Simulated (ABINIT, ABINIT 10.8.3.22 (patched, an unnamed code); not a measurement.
# BeSe (F-43m): bands and cutoff in G0W0 with ABINIT

Wanted: a converged G0W0 gap of BeSe (F-43m), or an estimate of the limit.

Method: PBE and many-body steps on it, plane waves, in ABINIT 10.8.3.22 (patched build).

The database entry behind the starting cell differs from later determinations by our own check (about 1.3 % short), so it need not match the best structure at ambient conditions.

**1. Starting point**

It takes space group F-43m (No. 216, cubic). Conventional cell: a = 5.070 Å, b = 5.070 Å, c = 5.070 Å, α = 90.00°, β = 90.00°, γ = 90.00°. Be has 4 Se at 2.20 Å nearest. Nearest to Se lie 4 Be at 2.20 Å. Farther neighbours and most contacts between anions are not listed.

The cell and positions come from the Crystallography Open Database and are kept as given unless a step says otherwise.

**2. Empty states on the mesh, 4×4×4 mesh, 91 bands**

This step: ABINIT 10.8.3.22 (patched build); DFT, PBE, plane waves, norm-conserving pseudopotentials.

The sums over transitions need many empty states on a uniform mesh; this step solves for them.

File run.abi:

```
acell 3*1.0 Angstrom
rprim 
  -0.000000000000 2.535000000000 2.535000000000
  2.535000000000 0.000000000000 2.535000000000
  2.535000000000 2.535000000000 -0.000000000000
ntypat 2
znucl 4 34
natom 2
typat 1 2
xred 
  0.000000000000 0.000000000000 0.000000000000
  0.250000000000 0.250000000000 0.250000000000
pp_dirpath "pseudos"
pseudos "Be.upf, Se.upf"
ecut 39
ngkpt 4 4 4
nshiftk 1
shiftk 0 0 0
kptopt 1
chksymbreak 0
iscf -2
irdden 1
istwfk *1
nband 91
nbdbuf 8
tolwfr 1e-09
nstep 60
prtvol 0
indata_prefix "in"
outdata_prefix "out"
tmpdata_prefix "tmp"
```

Run with:

```console
$ abinit run.abi > log
```

Numbers of over 12 decimals in the logs are rounded to 6 here.

Output:

```text
.Version 10.8.3.22 of ABINIT. v10.8.2 released Aug 2026.

 Symmetries : space group F-4 3 m (#216); Bravais cF (face-center cubic)
[... echo of the input left out ...]
== DATASET  1 ==================================================================
-   mpi_nproc: 1, omp_nthreads: -1 (-1 if OMP is not activated)

--- !DatasetInfo
iteration_state: {dtset: 1, }
dimensions: {natom: 2, nkpt: 8, mband: 91, nsppol: 1, nspinor: 1, nspden: 1, mpw: 2637, }
cutoff_energies: {ecut:  39.0, pawecutdg:  -1.0, }
[...]
3.40778    3.40778    3.43619    3.43619    3.43619    3.61448    3.61448    3.61765
   3.61765    3.61765    3.70967    3.70967    3.70967    3.82216    3.82365    3.82843
   3.82917    3.83013    3.84854
 prteigrs : prtvol=0 or 1, do not print more k-points.

== END DATASET(S) ==============================================================
================================================================================

 -outvars: echo values of variables after computation  --------
            nband          91
             nkpt           8
          spgroup         216
 [... the other variables as echoed above ...]

 Calculation completed.
```

The job ended after 47 s (1 MPI rank of Arm Neoverse V1, shared host; peak memory 0.09 GiB).

Numbers from this step:

- gap: 2.536 eV
- k of the valence top: 0, 0, 0
- k of the conduction bottom: 0.5, 0.5, 0
- least direct gap: 4.698 eV
- k points computed: 8
- lowest point of the top converged band, above the valence top: 89.3829 eV

On this mesh the gap is 2.536 eV.

The density comes from a self-consistent run that is not shown.

**3. Screening, 4×4×4 mesh, 19 bands, screening to 62.6 eV**

The RPA dielectric matrix is built and inverted for each q.

This step: RPA screening on PBE, plane waves, norm-conserving pseudopotentials.

run.abi: that of step 2 with these lines changed.

```diff
@@ -20,10 +20,11 @@
 chksymbreak 0
-iscf -2
-irdden 1
 istwfk *1
-nband 91
-nbdbuf 8
-tolwfr 1e-09
-nstep 60
-prtvol 0
+occopt 1
+irdwfk 1
+optdriver 3
+nband 19
+ecuteps 2.3
+inclvkb 2
+awtr 1
+symchi 1
 indata_prefix "in"
```

Run with:

```console
$ abinit run.abi > log
```

Output:

```text
.Version 10.8.3.22 of ABINIT. v10.8.2 released Aug 2026.

 Symmetries : space group F-4 3 m (#216); Bravais cF (face-center cubic)
[... echo of the input left out ...]
== DATASET  1 ==================================================================
-   mpi_nproc: 1, omp_nthreads: -1 (-1 if OMP is not activated)

--- !DatasetInfo
iteration_state: {dtset: 1, }
dimensions: {natom: 2, nkpt: 8, mband: 19, nsppol: 1, nspinor: 1, nspden: 1, mpw: 2637, }
cutoff_energies: {ecut:  39.0, pawecutdg:  -1.0, }
electrons: {nelect:   2.00000000E+01, charge:   0.00000000E+00, occopt:   1.00000000E+00, tsmear:   1.00000000E-02, }

 SCREENING: Calculation of the susceptibility and dielectric matrices

 Based on a program developped by R.W. Godby, V. Olevano, G. Onida, and L. Reining.
 Incorporated in ABINIT by V. Olevano, G.-M. Rignanese, and M. Torrent.
.Using double precision arithmetic ; gwpc =  8

[... cell and pseudopotentials left out ...]
--------------------------------------------------------------------------------

 ==== K-mesh for the wavefunctions ====
 Number of points in the irreducible wedge :     8
[... list of points left out ...]
 Together with 24 symmetry operations and time-reversal symmetry
 yields    64 points in the full Brillouin Zone.

 ==== Q-mesh for the screening function ====
 Number of points in the irreducible wedge :     8
[... list of points left out ...]
 Together with 24 symmetry operations and time-reversal symmetry
 yields    64 points in the full Brillouin Zone.

 setmesh: FFT mesh size selected  =    24x   24x   24
          total number of points  =        13824

 vcoul_init : cutoff-mode = AUXILIARY_FUNCTION
 q-points for optical limit:   1
     1)      0.000010    0.000020    0.000030

- screening: taking advantage of time-reversal symmetry
- Maximum band index for partially occupied states nbvw = 10
- Remaining bands to be divided among processors   nbcw = 9
- Number of bands treated by each node ~9

 Number of electrons calculated from density =   20.0000; Expected =   20.0000
 average of density, n =  0.090964
 r_s =    1.3794
 omega_plasma =   29.0931 [eV]

 calculating chi0 at frequencies [eV] :
  1    0.000000E+00    0.000000E+00
  2    0.000000E+00    2.909312E+01

--------------------------------------------------------------------------------
  q-point number  1        q = ( 0.000000, 0.000000, 0.000000) [r.l.u.]
--------------------------------------------------------------------------------
[... chi0 elements left out ...]
 For q-point:  0.000010 0.000020 0.000030
  dielectric constant =   7.0160
  dielectric constant without local fields =   7.8423

  Average fulfillment of the sum rule on Im[epsilon] for q-point    1 :     15.05  [%]
[... wings left out ...]
  q-point number  2        q = ( 0.250000, 0.000000, 0.000000) [r.l.u.]
--------------------------------------------------------------------------------
[... chi0 elements left out ...]
  Average fulfillment of the sum rule on Im[epsilon] for q-point    2 :     36.14  [%]

 [... 6 further q-points ...]
```

Elapsed: 4.9 s, on 1 MPI rank; peak memory 0.15 GiB.

This step gave:

| Property | Result |
| --- | --- |
| ε∞ with local fields, on this mesh, along the program's q direction | 7.016 |
| the same without local fields | 7.842 |
| plasma frequency | 29.09 eV |
| plane waves in the screening matrix | 27 |

Local fields lower ε∞ by 11 %. On a Γ-centred mesh this coarse the value itself is usually too large, while a short band sum pulls it down.

**4. 19 bands, 62.6 eV**

The self-energy is evaluated for the states that the input lists, and the levels follow from it, in one-shot runs by the linearised quasiparticle equation.

This step: G0W0 on PBE, plane waves, norm-conserving pseudopotentials.

run.abi: that of step 3 with these lines changed.

```diff
@@ -23,8 +23,17 @@
 irdwfk 1
-optdriver 3
+optdriver 4
 nband 19
+gwcalctyp 0
+ecutsigx 39
+symsigma 1
+nkptgw 2
+kptgw 
+  0.0000000000 0.0000000000 0.0000000000
+  0.5000000000 0.5000000000 0.0000000000
+bdgw 
+  8 14
+  9 12
 ecuteps 2.3
-inclvkb 2
-awtr 1
-symchi 1
+irdscr 1
+ppmodel 1
 indata_prefix "in"
```

Run with:

```console
$ abinit run.abi > log
```

Output:

```text
.Version 10.8.3.22 of ABINIT. v10.8.2 released Aug 2026.

 Symmetries : space group F-4 3 m (#216); Bravais cF (face-center cubic)
[... echo of the input left out ...]
== DATASET  1 ==================================================================
-   mpi_nproc: 1, omp_nthreads: -1 (-1 if OMP is not activated)

--- !DatasetInfo
iteration_state: {dtset: 1, }
dimensions: {natom: 2, nkpt: 8, mband: 19, nsppol: 1, nspinor: 1, nspden: 1, mpw: 2637, }
cutoff_energies: {ecut:  39.0, pawecutdg:  -1.0, }
electrons: {nelect:   2.00000000E+01, charge:   0.00000000E+00, occopt:   1.00000000E+00, tsmear:   1.00000000E-02, }

 SIGMA: Calculation of the GW corrections

 Based on a program developped by R.W. Godby, V. Olevano, G. Onida, and L. Reining.
 Incorporated in ABINIT by V. Olevano, G.-M. Rignanese, and M. Torrent.
.Using double precision arithmetic ; gwpc =  8

[... cell and pseudopotentials left out ...]
--------------------------------------------------------------------------------

 ==== K-mesh for the wavefunctions ====
 Number of points in the irreducible wedge :     8
[... list of points left out ...]
 Together with 24 symmetry operations and time-reversal symmetry
 yields    64 points in the full Brillouin Zone.

 ==== Q-mesh for screening function ====
 Number of points in the irreducible wedge :     8
[... list of points left out ...]
 Together with 24 symmetry operations and time-reversal symmetry
 yields    64 points in the full Brillouin Zone.

 vcoul_init : cutoff-mode = AUXILIARY_FUNCTION
 q-points for optical limit:   1
     1)      0.000010    0.000020    0.000030
 setmesh: FFT mesh size selected  =    40x   40x   40
          total number of points  =        64000

 Number of electrons calculated from density =   20.0000; Expected =   20.0000
 average of density, n =  0.090964
 r_s =    1.3794
 omega_plasma =   29.0931 [eV]

 === KS Band Gaps ===
  >>>> For spin  1
   Minimum direct gap =   4.6980 [eV], located at k-point      :   0.0000  0.0000  0.0000
   Fundamental gap    =   2.5364 [eV], Top of valence bands at :   0.0000  0.0000  0.0000
                                       Bottom of conduction at :   0.5000  0.5000  0.0000
 SIGMA fundamental parameters:
 PLASMON POLE MODEL  1
 number of plane-waves for SigmaX                 2637
 number of plane-waves for SigmaC and W             27
 number of plane-waves for wavefunctions          2637
 number of bands                                    19
 number of independent spin polarizations            1
 number of spinorial components                      1
 number of k-points in IBZ                           8
 number of q-points in IBZ                           8
 number of symmetry operations                      24
 number of k-points in BZ                           64
 number of q-points in BZ                           64
 number of frequencies for dSigma/dE                 9
 frequency step for dSigma/dE [eV]                0.25
 number of omega for Sigma on real axis              0
 max omega for Sigma on real axis  [eV]           0.00
 zcut for avoiding poles [eV]                     0.10

 EPSILON^-1 parameters (SCR file):
 dimension of the eps^-1 matrix on file             27
 dimension of the eps^-1 matrix used                27
 number of plane-waves for wavefunctions          2637
 number of bands                                    19
 number of q-points in IBZ                           8
 number of frequencies                               2
 number of real frequencies                          1
 number of imag frequencies                          1

 matrix elements of self-energy operator (all in [eV])

 Perturbative Calculation

--- !SelfEnergy_ee
iteration_state: {dtset: 1, }
kpoint     : [   0.000,    0.000,    0.000, ]
spin       : 1
KS_gap     :    4.698
QP_gap     :    6.461
Delta_QP_KS:    1.763
data: !SigmaeeData |
     Band     E0 <VxcDFT>   SigX SigC(E0)      Z dSigC/dE  Sig(E)    E-E0       E
        8   4.095 -14.348 -18.023   2.778   0.823  -0.215 -15.087  -0.739   3.355
        9   4.095 -14.348 -18.023   2.778   0.823  -0.215 -15.087  -0.739   3.355
       10   4.095 -14.348 -18.023   2.778   0.823  -0.215 -15.087  -0.739   3.355
       11   8.793 -12.390  -7.761  -3.392   0.828  -0.208 -11.366   1.024   9.816
       12   9.119 -10.924  -5.780  -3.123   0.826  -0.211  -9.255   1.668  10.787
       13   9.119 -10.924  -5.780  -3.123   0.826  -0.211  -9.255   1.668  10.787
       14   9.119 -10.924  -5.780  -3.123   0.826  -0.211  -9.255   1.668  10.787

--- !SelfEnergy_ee
iteration_state: {dtset: 1, }
kpoint     : [   0.500,    0.500,    0.000, ]
spin       : 1
KS_gap     :    5.347
QP_gap     :    7.171
Delta_QP_KS:    1.825
data: !SigmaeeData |
     Band     E0 <VxcDFT>   SigX SigC(E0)      Z dSigC/dE  Sig(E)    E-E0       E
        9   1.285 -12.815 -17.053   3.200   0.804  -0.244 -13.649  -0.835   0.450
       10   1.285 -12.815 -17.053   3.200   0.804  -0.244 -13.649  -0.835   0.450
       11   6.631  -9.438  -5.262  -2.992   0.836  -0.197  -8.448   0.990   7.621
       12   8.295 -10.266  -5.601  -3.021   0.832  -0.202  -8.898   1.368   9.663

== END DATASET(S) ==============================================================
================================================================================

 -outvars: echo values of variables after computation  --------
           etotal      0.0000000000E+00
            nband          19
             nkpt           8
          spgroup         216
 [... the other variables as echoed above ...]

 Calculation completed.
```

Elapsed: 3.2 s, on 1 MPI rank; peak memory 0.17 GiB.

This step gave:

```yaml
g0w0_gap_on_the_points_computed: 4.266 eV
starting_gap_on_the_mesh: 2.536 eV
k_of_the_valence_top: 0, 0, 0
k_of_the_conduction_bottom: 0.5, 0.5, 0
z_at_the_valence_top: 0.823
z_at_the_conduction_bottom: 0.836
least_direct_g0w0_gap_on_the_computed_points: 6.461 eV
```

The gap on the mesh goes from 2.54 eV to 4.27 eV, a correction of +1.73 eV.

**5. Screening, 4×4×4 mesh, 40 bands, screening to 114.3 eV**

This step: RPA screening on PBE, plane waves, norm-conserving pseudopotentials.

run.abi: that of step 4 with these lines changed.

```diff
@@ -23,17 +23,8 @@
 irdwfk 1
-optdriver 4
-nband 19
-gwcalctyp 0
-ecutsigx 39
-symsigma 1
-nkptgw 2
-kptgw 
-  0.0000000000 0.0000000000 0.0000000000
-  0.5000000000 0.5000000000 0.0000000000
-bdgw 
-  8 14
-  9 12
-ecuteps 2.3
-irdscr 1
-ppmodel 1
+optdriver 3
+nband 40
+ecuteps 4.2
+inclvkb 2
+awtr 1
+symchi 1
 indata_prefix "in"
```

Run with:

```console
$ abinit run.abi > log
```

Output:

```text
.Version 10.8.3.22 of ABINIT. v10.8.2 released Aug 2026.

 Symmetries : space group F-4 3 m (#216); Bravais cF (face-center cubic)
[... echo of the input left out ...]
== DATASET  1 ==================================================================
-   mpi_nproc: 1, omp_nthreads: -1 (-1 if OMP is not activated)

--- !DatasetInfo
iteration_state: {dtset: 1, }
dimensions: {natom: 2, nkpt: 8, mband: 40, nsppol: 1, nspinor: 1, nspden: 1, mpw: 2637, }
cutoff_energies: {ecut:  39.0, pawecutdg:  -1.0, }
electrons: {nelect:   2.00000000E+01, charge:   0.00000000E+00, occopt:   1.00000000E+00, tsmear:   1.00000000E-02, }

 SCREENING: Calculation of the susceptibility and dielectric matrices

 Based on a program developped by R.W. Godby, V. Olevano, G. Onida, and L. Reining.
 Incorporated in ABINIT by V. Olevano, G.-M. Rignanese, and M. Torrent.
.Using double precision arithmetic ; gwpc =  8

[... cell and pseudopotentials left out ...]
--------------------------------------------------------------------------------

 ==== K-mesh for the wavefunctions ====
 Number of points in the irreducible wedge :     8
[... list of points left out ...]
 Together with 24 symmetry operations and time-reversal symmetry
 yields    64 points in the full Brillouin Zone.

 ==== Q-mesh for the screening function ====
 Number of points in the irreducible wedge :     8
[... list of points left out ...]
 Together with 24 symmetry operations and time-reversal symmetry
 yields    64 points in the full Brillouin Zone.

 setmesh: FFT mesh size selected  =    25x   25x   25
          total number of points  =        15625

 vcoul_init : cutoff-mode = AUXILIARY_FUNCTION
 q-points for optical limit:   1
     1)      0.000010    0.000020    0.000030

- screening: taking advantage of time-reversal symmetry
- Maximum band index for partially occupied states nbvw = 10
- Remaining bands to be divided among processors   nbcw = 30
- Number of bands treated by each node ~30

 Number of electrons calculated from density =   20.0000; Expected =   20.0000
 average of density, n =  0.090964
 r_s =    1.3794
 omega_plasma =   29.0931 [eV]

 calculating chi0 at frequencies [eV] :
  1    0.000000E+00    0.000000E+00
  2    0.000000E+00    2.909312E+01

--------------------------------------------------------------------------------
  q-point number  1        q = ( 0.000000, 0.000000, 0.000000) [r.l.u.]
--------------------------------------------------------------------------------
[... chi0 elements left out ...]
 For q-point:  0.000010 0.000020 0.000030
  dielectric constant =   6.8958
  dielectric constant without local fields =   7.8753

  Average fulfillment of the sum rule on Im[epsilon] for q-point    1 :     40.19  [%]
[... wings left out ...]
  q-point number  2        q = ( 0.250000, 0.000000, 0.000000) [r.l.u.]
--------------------------------------------------------------------------------
[... chi0 elements left out ...]
  Average fulfillment of the sum rule on Im[epsilon] for q-point    2 :     51.61  [%]

 [... 6 further q-points ...]
```

The job ended after 15 s (1 MPI rank; peak memory 0.16 GiB).

This step gave:

* ε∞ with local fields, on this mesh, along the program's q direction: 6.896
* the same without local fields: 7.875
* plasma frequency: 29.09 eV
* plane waves in the screening matrix: 89

(Part 1 of 2 ends here.)

[Paths, hosts, dates, memory and timing lines, banners, echoed tables and standing remarks are left out of the program output.]

[Logs are printed without paths, hosts, clocks, repeated set-up lines and the standing remarks that a program may print on its own settings, such as how far it seeks lower states.]

[Runs of the session that timed out or met a known fault of the program may be left out.]

[Hosts, paths, dates, database ids (printed as entryN), source tags and the programs' standing remarks are cut or masked in the printed files.]

[G0W0 gaps are taken among the corrected bands and points alone; a level outside them can change the order at an edge.]

[Where the unnamed code stands beside ABINIT at settings called matched, ABINIT's density can come from a denser mesh and the files from another edition; pairs whose starting gaps differed by over 0.03 eV were left out, so agreement reads better than it is.]
